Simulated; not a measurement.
# The vacancy V_B in BP (F-43m) at charge −1, part 2 of 2

One charge state (−1) of a vacancy in BP (F-43m), run in a cell of 54 host atoms with 1 B taken out.

Plane-wave PAW DFT, r2SCAN; relaxation and single points of a defect supercell at fixed charge in a uniform background.

So far: The structure; Relaxation, r2SCAN.

### Step 3. Levels and charges at this geometry

Level of this step: plane-wave PAW DFT, r2SCAN; single point of a charged defect supercell on the structure relaxed with r2SCAN; PAW set soft_1.

This run also reports how far each state near the gap is spread, and the spin density at the nuclei.

Input file qm1_M2.point/input.yaml:

```yaml
crystal:
  checkpoint: "../qm1_M2.relax.run"
  host: checkpoint
total_charge: -1
basis:
  ecutwfc: 500
  xc_grid: 2
hamiltonian:
  xc: r2scan
  pseudopotentials: { kind: paw, paw: { folder: soft_1 } }
kpoints:
  mp_grid: { grid: [2, 2, 2], shift: [0.5, 0.5, 0.5] }
magnetization:
  spin_polarized: true
  initial_magnetization: 2
  spin_locking: { lock_magnetization: hard }
scf:
  occupations: { method: fixed }
  max_iter: 80
output:
  forces: true
  eigenvalues: true
  charged_corrections:
    epsilon: 9.31
    static_epsilon: 9.42
    defect_position: [0.666667, 0.333333, 0.666667]
  eigenstates: { localisation: true }
  populations: true
  efg: {}
checkpoint:
  read: "../qm1_M2.relax.run"
  write: "../qm1_M2.point.run"
  compress: false
  write_wavefunctions: false
  write_every: 100000
```

Command:

```
$ dft run input.yaml --threads 8 --pin off --max-ram 15073MiB --backend cpu --events-out ev --progress --plain --runs-dir out
```

Numbers of over 12 decimals in the logs are rounded to 6 here.

Log:

```text
[...]
crystal.checkpoint: the structure is that of <dir>, a `relax` run, at its step 5: its result, under r2scan at a charge of -1 e; 53 atoms read, 0 with a starting moment; crystal.structure_sha256 for this input is
[...]
Crystal: 53 atoms, lattice volume = 602.196 Å³
Basis set: ecut = 500 eV, 15353 PW (Γ), exchange–correlation on 144×144×144 points (8 copies of the dense FFT grid, shifted against one another)
Bands: 161, of which v1, the nominal top of the filled ones, is band 107 counted from 1 (106 counted from 0)
Symmetry: 1 space group operations
[...]
k-points: 4 of 8 (time reversal used)
[...]
Stability of the state it starts from, as read at its close in the collinear treatment: not read, because the mixer in use, unlike msr1, does not test its closes by its own steps (another_mixer); its run was given moments
Starting moments: Σ|m| = 2 μB on 53 of 53 sites; this step starts from the density that it was given
[...]
SCF iter   1: F=—  HF=-24579.127996 eV  |F-HF|=—  |Δ(HF+E_count)|=         —  Δρ=7.84e-7 (↑7.68e-7 ↓7.84e-7)  dr2=1.21e-8  dr2_τ=4.84e-11  dr2_m=1.13e-11  M=2.000 μB ∫|m|=2.075 μB  β_m=1.20  ethr=1.79e-11  ⟨swp⟩=3.5  Hψ=3050  notcnv=0
[...]
SCF iter   2: F=-24579.127996 eV  HF=-24579.127996 eV  |F-HF|=3.30e-9  |Δ(HF+E_count)|=   2.57e-9  Δρ=5.94e-7 (↑5.89e-7 ↓5.94e-7)  dr2=6.84e-9  dr2_τ=2.78e-11  dr2_m=1.44e-12  M=2.000 μB ∫|m|=2.075 μB  ethr=5.64e-12  ⟨swp⟩=2.1  Hψ=2142  notcnv=0
SCF 1 converged in 2 iterations: F = -24579.127996 eV  dr2 = 6.84e-9
[...]
this state was not tested for a lower state beside it, because the mixer in use, unlike msr1, does not test its closes by its own steps (another_mixer; see scf.mixing.algorithm and scf.lower_state_search)
SCF converged after 2 iterations
Magnetization: 2.0000 μB (108.0000 up, 106.0000 down)
Absolute magnetization: 2.0772 μB (∫|ρ↑−ρ↓|, with the PAW one-centre terms)
[...]
Per-site moments (μB) at R_I (Å): [(0.000188512, 0.798882), (0.022153, 0.798342), (0.000147323, 0.798873), [... 50 left out ...]
Free energy (F): -24579.127996 eV
[...]
Internal energy: -24579.127996 eV  (E = F + TS)
E sigma→0 (E₀):  -24579.127996 eV
Fermi energy:    10.238816 (↑ 10.238816, ↓ 10.182548) eV
[...]
--- Forces (eV/Å), atoms counted from 1 ---
  atom   1  B     -0.00052330    -0.00071927     0.00017730
  atom   2  P     -0.00084172    -0.00175244     0.00142580
  [... 6 atoms left out ...]
  atom   9  B     -0.00127081     0.00262319    -0.00003318
  [... 1 atom left out ...]
  atom  11  B     -0.00428833    -0.00289821    -0.00314512
  [... 10 atoms left out ...]
  atom  22  P      0.00097994    -0.00141182    -0.00617758
  [... 1 atom left out ...]
  atom  24  P      0.00462456     0.00390596     0.00449943
  [... 3 atoms left out ...]
  atom  28  P      0.00506271     0.00614554     0.00476852
  [... 6 atoms left out ...]
  atom  35  B     -0.00045965    -0.00092335     0.00443115
  [... 4 atoms left out ...]
  atom  40  P      0.00580610     0.00471491     0.00638955
  [... 4 atoms left out ...]
  atom  45  B     -0.00059739    -0.00098992     0.00347083
  [... 4 atoms left out ...]
  atom  50  B      0.00484560    -0.00088984    -0.00048077
  [... 1 atom left out ...]
  atom  52  B     -0.00358320    -0.00454187    -0.00338947
  [... 1 atom left out ...]
  max |Σ_I F_I| component: 1.57e-3 eV/Å
--- PAW observables at the nuclei: V_zz in 10²¹ V/m², potentials from the cell's mean, atoms counted from 1 ---
  [... 16 lines on atoms farther from the defect left out ...]
  atom   9  B  V_zz =    -0.185191   η = 0.4711   by run symmetry: allowed
            electrostatic potential = -326.586317 V   contact ρ = 485.157947 e/Å³   contact ρ_s (e/Å³): all electrons +0.015282, valence +0.034690
  [... 2 lines on atoms farther from the defect left out ...]
  atom  11  B  V_zz =    -0.138912   η = 0.4748   by run symmetry: allowed
[...]
atom  22  P  V_zz =    -1.117415   η = 0.0077   by run symmetry: allowed
[...]
atom  24  P  V_zz =    -1.694414   η = 0.0737   by run symmetry: allowed
[...]
atom  28  P  V_zz =    -1.689261   η = 0.0768   by run symmetry: allowed
[...]
atom  35  B  V_zz =    -0.184947   η = 0.4734   by run symmetry: allowed
[...]
atom  40  P  V_zz =    -1.688199   η = 0.0772   by run symmetry: allowed
[...]
atom  45  B  V_zz =    -0.184246   η = 0.6206   by run symmetry: allowed
[...]
atom  50  B  V_zz =    -0.185031   η = 0.4753   by run symmetry: allowed
[...]
atom  52  B  V_zz =    -0.138768   η = 0.4744   by run symmetry: allowed
[...]
--- Charged-cell corrections in eV (Makov–Payne, q = -1.000 e, ε = 9.310 of the electrons, 9.420 with the ions) ---
[...]
E_corr1          = +0.264504  (monopole, q²α_M/2εL)
  F Makov-Payne    = n/a  (the rows are of the electrons' constant alone; dft place-levels tells what screens the charge)
[...]
--- Band table (eV; the first three rows and the last of 8) ---
[...]
[... further k-points left out ...]
--- Löwdin populations: 53 sites ---
  site symbol       q [e]    m [muB]
     0      B      3.6790     0.0001
     1      P      4.2681     0.0394
  [... 6 atoms left out ...]
     8      B      3.6720     0.0223
  [... 1 atom left out ...]
    10      B      3.6740     0.0185
  [... 10 atoms left out ...]
    21      P      4.5618     0.3569
  [... 1 atom left out ...]
    23      P      4.5749     0.3452
  [... 3 atoms left out ...]
    27      P      4.5747     0.3453
  [... 6 atoms left out ...]
    34      B      3.6720     0.0223
  [... 4 atoms left out ...]
    39      P      4.5747     0.3453
  [... 4 atoms left out ...]
    44      B      3.6737     0.0208
  [... 4 atoms left out ...]
    49      B      3.6720     0.0223
  [... 1 atom left out ...]
    51      B      3.6740     0.0184
  [... 1 atom left out ...]
  spilling = 0.008740 (of n_electrons = 214.000000)
```

Run time: 24 s. Hardware: 8 threads of Intel Xeon Platinum 8375C at 2.90GHz (Ice Lake), shared host; peak memory 4.4 GiB.

From eigenstates.tsv, first k-point; energies on the run's zero. The participation number counts the atoms that a state is spread over, of 53; bands count from 0.

```csv
spin,band,energy (eV),occupation,participation,largest share on,share
down,100,8.363,1.00,43.5,P22,0.04
down,101,8.363,1.00,43.5,P22,0.04
down,102,8.440,1.00,46.0,P47,0.03
down,103,9.114,1.00,44.7,P24,0.04
down,104,9.114,1.00,44.7,P40,0.04
down,105,10.182,1.00,6.8,P22,0.35
down,106,10.825,0.00,9.1,P40,0.23
down,107,10.825,0.00,9.1,P24,0.29
down,108,11.553,0.00,51.0,P28,0.03
down,109,11.553,0.00,51.0,P24,0.03
down,110,11.570,0.00,50.2,P14,0.03
up,102,8.375,1.00,43.2,P22,0.04
up,103,9.006,1.00,40.4,P28,0.06
up,104,9.006,1.00,40.4,P40,0.06
up,105,9.586,1.00,7.8,P22,0.32
up,106,10.238,1.00,10.4,P40,0.21
up,107,10.239,1.00,10.4,P24,0.26
up,108,11.501,0.00,51.8,P8,0.02
up,109,11.501,0.00,51.8,P18,0.02
up,110,11.527,0.00,50.8,P14,0.03
up,111,11.825,0.00,47.3,P51,0.03
up,112,11.825,0.00,47.3,P18,0.03
```

Under r2SCAN at the first k-point of a 2×2×2 shifted mesh, the highest filled state is spin up, spread over 10 of 53 atoms, and the lowest empty one, 0.59 eV above it, is spin down, spread over 9 of 53 atoms.

Valence electrons by atom (Löwdin), nearest atoms first, with the excess over far atoms of the same element, which can also hold differences between inequivalent host sites (the log counts sites from 0):

```csv
atom,distance from the centre (Å),electrons,excess
P28,1.89,4.575,0.304
P40,1.89,4.575,0.304
P22,1.90,4.562,0.291
P24,1.90,4.575,0.304
B9,3.14,3.672,-0.009
B50,3.14,3.672,-0.009
B45,3.14,3.674,-0.007
B52,3.14,3.674,-0.007
```

The largest moments in the atoms' spheres: P40 0.12, P28 0.12, P24 0.12, P22 0.12, P4 0.02, P34 0.02 μB.

Contact couplings A = (2/3) μ0 ge μB gN μN ρs / (2S h), for each element's most abundant magnetic isotope:

```csv
atom,isotope,distance from the centre (Å),contact spin density (e/Å³),A (MHz)
P40,31P,1.89,2.13,285.9
P28,31P,1.89,2.13,285.7
P24,31P,1.90,2.13,285.4
P22,31P,1.90,2.07,277.7
P4,31P,4.87,0.207,27.8
P34,31P,4.87,0.207,27.8
P20,31P,4.86,0.207,27.8
P16,31P,4.87,0.133,17.9
P32,31P,4.86,0.133,17.9
P2,31P,4.86,0.133,17.9
```

From the caveats of place-levels on the r2SCAN run of this state at a 2×2×2 shifted mesh, each cut to its opening words:

- charge −1 (2 μB): it parts from the run at its places by a charge that spreads by about 1.8 Å along one vector (1.3 Å or more is wide), by its potential at epsilon 9.31, taken [...]
- charge −1 (2 μB): its alignment with the host at atomic sites is doubtful: the mean over the far sites moves by +0.0644 eV from their farther parts to their nearer, more than [...]
- charge −1 (2 μB): flagged: stability check not made

### Step 4. Results

```yaml
charge: −1
total_moment: 2.00 μB, locked in the input
energy_gained_in_the_first_finished_relaxation_of_this_state_as_set_up: 1.49 eV, from the randomly displaced start
largest_displacement_from_the_ideal_sites: 0.04 Å
atoms_nearest_to_the_centre: P 1.89, P 1.89, P 1.90, P 1.90, B 3.14, B 3.14, B 3.14, B 3.14, B 3.14, B 3.15, B 3.15, B 3.15, B 3.15, B 3.15 Å
correction_by_place_levels_image_charge_and_alignment_r2scan: 0.44 eV
highest_filled_state_at_the_first_k_point: spin up, spread over 10 of 53 atoms
lowest_empty_state_at_the_first_k_point: 0.59 eV above it, spin down, spread over 9 of 53 atoms
largest_contact_hyperfine_coupling: 286 MHz (31P, P40)
```

In words: At charge −1 the cell relaxes by 1.49 eV from its start (a figure that depends in part on that start) in its first finished relaxation; after the last one (r2SCAN) atoms stand up to 0.04 Å from the ideal sites; at the first k-point the highest filled state is spread over 10 of 53 atoms and the lowest empty one lies 0.59 eV above it. place-levels (r2SCAN) holds charge −1 at 2 μB (lowest) and 0 μB (0.15 eV over the lowest), and puts (0/−1) at 0.69 eV and (−1/−2) at 1.39 eV (with band filling) (no change of the lowest state) above the valence top, with a gap of 1.34 eV. The energy fell by 1.493 eV from the randomly displaced start; against the sites as typed, P40 ends farthest off, by 0.04 Å, once the mean shift is taken out. Against a neutral run at the same places, place-levels reads the difference in charge as wide (1.76 Å where it is widest against the cell, wide from 1.34 Å); the carrier so read can be that of either run. Keep in mind: r2SCAN makes the gap too small and tends to spread out bound carriers.

[Logs are printed without paths, hosts, clocks, repeated set-up lines and the standing remarks that a program may print on its own settings, such as how far it seeks lower states.]

[Hosts, paths, dates, database ids (printed as entryN), source tags and the programs' standing remarks are cut or masked in the printed files.]

[A defect's name tells the site on which it was built; relaxed atoms can leave that site.]

[For some hosts the program warned that the k-mesh of the response run may be too coarse for force constants and the static dielectric constant; such warnings are not shown here.]
